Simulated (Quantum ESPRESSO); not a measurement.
# Magnetic state of CrCl3 from several starts, part 2 of 2

Wanted: the moments of CrCl3 and the energy of each order that was tried.

Quantum ESPRESSO 7.5; PBEsol with U = 3.5 eV on Cr d (ortho-atomic projectors); plane waves with GBRV 1.5 PBEsol potentials, no spin-orbit coupling.

So far, absolute magnetization (μB): step 2 (start 1: ferro ++) 7.10.

## Step 3: Run 2, typed as antiferro +−

The input, pw.in:

```
&CONTROL
  calculation = 'scf'
  prefix = 'pwscf'
  outdir = './tmp'
  pseudo_dir = './pseudo'
  disk_io = 'nowf'
/
&SYSTEM
  ibrav = 0
  celldm(1) = 8
  nat = 8
  ntyp = 3
  ecutwfc = 40
  ecutrho = 280
  nbnd = 47
  occupations = 'smearing'
  smearing = 'fd'
  degauss = 0.00367493
  nspin = 2
  starting_magnetization(1) = 0.2143
  starting_magnetization(2) = -0.2143
  starting_magnetization(3) = 0
/
&ELECTRONS
  conv_thr = 1.6d-08
  electron_maxstep = 150
  mixing_beta = 0.3
/
ATOMIC_SPECIES
Cr1    51.9961 cr_pbesol_v1.5.uspp.F.UPF
Cr2    51.9961 cr_pbesol_v1.5.uspp.F.UPF
Cl     35.4500 cl_pbesol_v1.4.uspp.F.UPF
CELL_PARAMETERS alat
   0.7081878643461    0.4088724541223    1.4082561263661
  -0.7081878643461    0.4088724541223    1.4082561263661
   0.0000000000000   -0.8177449082446    1.4082561263661
ATOMIC_POSITIONS crystal
Cr1     0.3334694100    0.3334694100    0.3334694100
Cr2     0.6665305900    0.6665305900    0.6665305900
Cl      0.7189922000    0.0743753200    0.4306540800
Cl      0.9256246800    0.5693459200    0.2810078000
Cl      0.0743753200    0.4306540800    0.7189922000
Cl      0.5693459200    0.2810078000    0.9256246800
Cl      0.2810078000    0.9256246800    0.5693459200
Cl      0.4306540800    0.7189922000    0.0743753200
K_POINTS automatic
4 4 4 0 0 0
HUBBARD {ortho-atomic}
U Cr1-3d 3.5000
U Cr2-3d 3.5000
```

Run with:

```
$ OMP_NUM_THREADS=1 mpirun -n 4 pw.x -nk 4 -in pw.in > pw.out
```

What it wrote:

```text
[banner, memory and clock lines left out]
Program PWSCF v.7.5 starts

     Message from routine setup:
     using ibrav=0 with symmetry is DISCOURAGED, use correct ibrav instead

     bravais-lattice index     =            0
     lattice parameter (alat)  =       8.0000  a.u.
     unit-cell volume          =    1252.6773 (a.u.)^3
     number of atoms/cell      =            8
     number of atomic types    =            3
     number of electrons       =        70.00
     number of Kohn-Sham states=           47
     kinetic-energy cutoff     =      40.0000  Ry
     charge density cutoff     =     280.0000  Ry
     scf convergence threshold =      1.6E-08
     mixing beta               =       0.3000
     number of iterations used =            8  plain     mixing
     Exchange-correlation= SLA  PW   PSX  PSC
                           (   1   4  10   8   0   0   0)
     Hubbard projectors: ortho-atomic
     Hubbard parameters of DFT+U (Dudarev formulation) in eV:
     U(Cr1-3d) =  3.5000
     U(Cr2-3d) =  3.5000

     Internal variables: lda_plus_u =T, lda_plus_u_kind = 0

     Internal variables: orbital_resolved =F, hub_pot_fix =F, apply_U = F

     celldm(1)=   8.000000  celldm(2)=   0.000000  celldm(3)=   0.000000
     celldm(4)=   0.000000  celldm(5)=   0.000000  celldm(6)=   0.000000

     crystal axes: (cart. coord. in units of alat)
               a(1) = (   0.708188   0.408872   1.408256 )
               a(2) = (  -0.708188   0.408872   1.408256 )
               a(3) = (   0.000000  -0.817745   1.408256 )

     reciprocal axes: (cart. coord. in units 2 pi/alat)
               b(1) = (  0.706027  0.407625  0.236699 )
               b(2) = ( -0.706027  0.407625  0.236699 )
               b(3) = ( -0.000000 -0.815250  0.236699 )

     PseudoPot. # 1 for Cr read from file:
     cr_pbesol_v1.5.uspp.F.UPF
     Pseudo is Ultrasoft + core correction, Zval = 14.0

     PseudoPot. # 2 for Cr read from file:
     cr_pbesol_v1.5.uspp.F.UPF
     Pseudo is Ultrasoft + core correction, Zval = 14.0

     PseudoPot. # 3 for Cl read from file:
     cl_pbesol_v1.4.uspp.F.UPF
     Pseudo is Ultrasoft + core correction, Zval =  7.0

     atomic species   valence    mass     pseudopotential
     Cr1              14.00    51.99610     Cr( 1.00)
     Cr2              14.00    51.99610     Cr( 1.00)
     Cl                7.00    35.45000     Cl( 1.00)

     Starting magnetic structure
     atomic species   magnetization
     Cr1             0.214
     Cr2            -0.214
     Cl              0.000

      3 Sym. Ops. (no inversion) found

   Cartesian axes

     site n.     atom                  positions (alat units)
         1        Cr1    tau(   1) = (  -0.0000000   0.0000000   1.4088310  )
         2        Cr2    tau(   2) = (  -0.0000000   0.0000000   2.8159374  )
         3        Cl     tau(   3) = (   0.4565099  -0.0277791   1.7237359  )
         4        Cl     tau(   4) = (   0.2523123   0.3814596   2.5010325  )
         5        Cl     tau(   5) = (  -0.2523123  -0.3814596   1.7237359  )
         6        Cl     tau(   6) = (   0.2041976  -0.4092387   2.5010325  )
         7        Cl     tau(   7) = (  -0.4565099   0.0277791   2.5010325  )
         8        Cl     tau(   8) = (  -0.2041976   0.4092387   1.7237359  )

     number of k points=    14  Fermi-Dirac smearing, width (Ry)=  0.0037
                       cart. coord. in units 2pi/alat
        k(    1) = (   0.0000000   0.0000000   0.0000000), wk =   0.0156250
        k(    2) = (  -0.0000000  -0.2038125   0.0591748), wk =   0.0937500
        k(    3) = (   0.0000000   0.4076251  -0.1183497), wk =   0.0468750
        k(    4) = (  -0.1765068  -0.1019063   0.1183497), wk =   0.0937500
        k(    5) = (  -0.1765068   0.5095313  -0.0591748), wk =   0.0937500
        [... 9 further k-points ...]

     Dense  grid:    99037 G-vectors     FFT dimensions: (  72,  72,  72)

     Smooth grid:    42879 G-vectors     FFT dimensions: (  54,  54,  54)

     Check: negative core charge=   -0.000003
     Generating pointlists ...
     new r_m :   0.2291 (alat units)  1.8324 (a.u.) for type    1
     new r_m :   0.2291 (alat units)  1.8324 (a.u.) for type    2
     new r_m :   0.2291 (alat units)  1.8324 (a.u.) for type    3

     Initial potential from superposition of free atoms

     starting charge      67.9999, renormalised to      70.0000

     negative rho (up, down):  4.799E-02 4.799E-02

     STARTING HUBBARD OCCUPATIONS:

     =================== HUBBARD OCCUPATIONS ===================
     ------------------------ ATOM    1 ------------------------
     Tr[ns(  1)] (up, down, total) =   3.40000  0.00000  3.40000
     Atomic magnetic moment for atom   1 =   3.40000
     [... lines left out ...]
     ------------------------ ATOM    2 ------------------------
     Tr[ns(  2)] (up, down, total) =   0.00000  3.40000  3.40000
     Atomic magnetic moment for atom   2 =  -3.40000
     [... lines left out ...]
     Number of occupied Hubbard levels =    6.8000

     Atomic wfc used for Hubbard projectors are orthogonalized

     Starting wfcs are   44 randomized atomic wfcs +    3 random wfcs

     Self-consistent Calculation

     iteration #  1     ecut=    40.00 Ry     beta= 0.30
     Davidson diagonalization with overlap
     ethr =  1.00E-02,  avg # of iterations =  5.1

     =================== HUBBARD OCCUPATIONS ===================
     ------------------------ ATOM    1 ------------------------
     Tr[ns(  1)] (up, down, total) =   3.70270  0.43365  4.13634
     Atomic magnetic moment for atom   1 =   3.26905
     [... lines left out ...]
     ------------------------ ATOM    2 ------------------------
     Tr[ns(  2)] (up, down, total) =   0.43363  3.70281  4.13644
     Atomic magnetic moment for atom   2 =  -3.26918
     [... lines left out ...]
     Number of occupied Hubbard levels =    8.2728

     Threshold (ethr) on eigenvalues was too large:
     Diagonalizing with lowered threshold

     Davidson diagonalization with overlap
     ethr =  4.77E-04,  avg # of iterations =  2.0

     negative rho (up, down):  4.712E-02 4.712E-02

     total energy              =    -550.32896951 Ry
     estimated scf accuracy    <       0.39979627 Ry

     total magnetization       =     0.00 Bohr mag/cell
     absolute magnetization    =     7.04 Bohr mag/cell

     iteration #  2     ecut=    40.00 Ry     beta= 0.30
     Davidson diagonalization with overlap
     ethr =  5.71E-04,  avg # of iterations =  2.1

     negative rho (up, down):  4.672E-02 4.672E-02

     total energy              =    -550.36360178 Ry
     estimated scf accuracy    <       0.08924016 Ry

     total magnetization       =     0.00 Bohr mag/cell
     absolute magnetization    =     6.88 Bohr mag/cell

     [... further iterations left out ...]

     iteration # 13     ecut=    40.00 Ry     beta= 0.30
     Davidson diagonalization with overlap
     ethr =  1.88E-10,  avg # of iterations =  2.0

     negative rho (up, down):  4.860E-02 4.860E-02

     total energy              =    -550.39164882 Ry
     estimated scf accuracy    <       0.00000002 Ry

     total magnetization       =    -0.00 Bohr mag/cell
     absolute magnetization    =     6.95 Bohr mag/cell

     iteration # 14     ecut=    40.00 Ry     beta= 0.30
     Davidson diagonalization with overlap
     ethr =  3.20E-11,  avg # of iterations =  2.0

     negative rho (up, down):  4.860E-02 4.860E-02

     Magnetic moment per site  (integrated on atomic sphere of radius R)
     atom   1 (R=0.229)  charge= 11.6910  magn=  2.8094
     atom   2 (R=0.229)  charge= 11.6910  magn= -2.8094
     atom   3 (R=0.229)  charge=  5.1008  magn=  0.0001
     atom   4 (R=0.229)  charge=  5.1008  magn= -0.0001
     atom   5 (R=0.229)  charge=  5.1008  magn=  0.0001
     atom   6 (R=0.229)  charge=  5.1008  magn= -0.0001
     atom   7 (R=0.229)  charge=  5.1008  magn= -0.0001
     atom   8 (R=0.229)  charge=  5.1008  magn=  0.0001

     End of self-consistent calculation

     =================== HUBBARD OCCUPATIONS ===================
     ------------------------ ATOM    1 ------------------------
     Tr[ns(  1)] (up, down, total) =   3.71803  0.54121  4.25923
     Atomic magnetic moment for atom   1 =   3.17682
     [... lines left out ...]
     ------------------------ ATOM    2 ------------------------
     Tr[ns(  2)] (up, down, total) =   0.54121  3.71803  4.25924
     Atomic magnetic moment for atom   2 =  -3.17682
     [... lines left out ...]
     Number of occupied Hubbard levels =    8.5185

     [... lines left out ...]
     the Fermi energy is     4.1400 ev

!    total energy              =    -550.39164896 Ry
     estimated scf accuracy    <          7.6E-09 Ry
     smearing contrib. (-TS)   =      -0.00000000 Ry
     internal energy E=F+TS    =    -550.39164896 Ry

     The total energy is F=E-TS. E is the sum of the following terms:
     one-electron contribution =    -380.42024767 Ry
     hartree contribution      =     209.96089826 Ry
     xc contribution           =    -100.62054900 Ry
     ewald contribution        =    -279.55707599 Ry
     Hubbard energy            =       0.24532544 Ry

     total magnetization       =     0.00 Bohr mag/cell
     absolute magnetization    =     6.95 Bohr mag/cell

     convergence has been achieved in  14 iterations
```

The job ended after 84 s (4 MPI ranks of Intel Xeon Platinum 8488C (Sapphire Rapids), shared host; peak memory 0.98 GiB; 5.6 min of CPU time).

Spin moment in the atom's sphere by atom:

| atom | spin moment in the atom's sphere (μB) |
| --- | --- |
| Cr1 | 2.81 |
| Cr2 | -2.81 |
| Cl3 | 0.00 |
| Cl4 | 0.00 |
| Cl5 | 0.00 |
| Cl6 | 0.00 |
| Cl7 | 0.00 |
| Cl8 | 0.00 |

This step gave:

```yaml
smearing_term_ts: 2.04e-11 eV
magnetization: 0 μB
absolute_magnetization: 6.948 μB
final_state: antiferromagnetic
```

## Step 4: The states side by side

An order is kept where moments of 0.15 μB or more survive with the typed signs; meshes match where a doubled cell samples the same k points as the first cell.

Orders:

| start | final state | typed order kept | energy over the lowest (meV a seeded atom) | largest site moment (μB) | net moment (μB a cell of the first run) | mesh matched | CPU time (s) |
| --- | --- | --- | --- | --- | --- | --- | --- |
| ferro ++ | ferromagnetic | yes | 0 | 2.84 | 6 | yes | 342 |
| antiferro +- | antiferromagnetic | yes | 20.73 | 2.809 | 0 | yes | 333.7 |

## Step 5: Occupations of the corrected shells in the lowest state

Occupations of the Hubbard shells:

| block | type | shell | spin | electrons | occupation numbers |
| --- | --- | --- | --- | --- | --- |
| 1 | Cr | 3d | up | 3.733 | 0.383 0.383 0.989 0.989 0.989 |
| 1 | Cr | 3d | down | 0.5274 | 0.044 0.048 0.048 0.194 0.194 |
| 2 | Cr | 3d | up | 3.733 | 0.383 0.383 0.989 0.989 0.989 |
| 2 | Cr | 3d | down | 0.5274 | 0.044 0.048 0.048 0.194 0.194 |

## Step 6: Summary of results

| Property | Result |
| --- | --- |
| lowest state found | ferromagnetic (from ferro ++) |
| largest site moment | 2.84 μB |
| next state with moments | antiferromagnetic, 20.7 meV a seeded atom higher |

What this shows: Only these 2 starts were compared; other wavevectors, canted and longer-period orders were not.

[Logs and program files are shortened in this print: banners, set-up blocks, solver, clock and traceback lines can be left out without a mark of their own.]

[Logs are printed without paths, hosts, clocks, repeated set-up lines and the standing remarks that a program may print on its own settings, such as how far it seeks lower states.]

[Hosts, paths, dates, database ids (printed as entryN), source tags and the programs' standing remarks are cut or masked in the printed files.]

[Where a cell is said to come from a database of computed structures, the database is the Materials Project.]
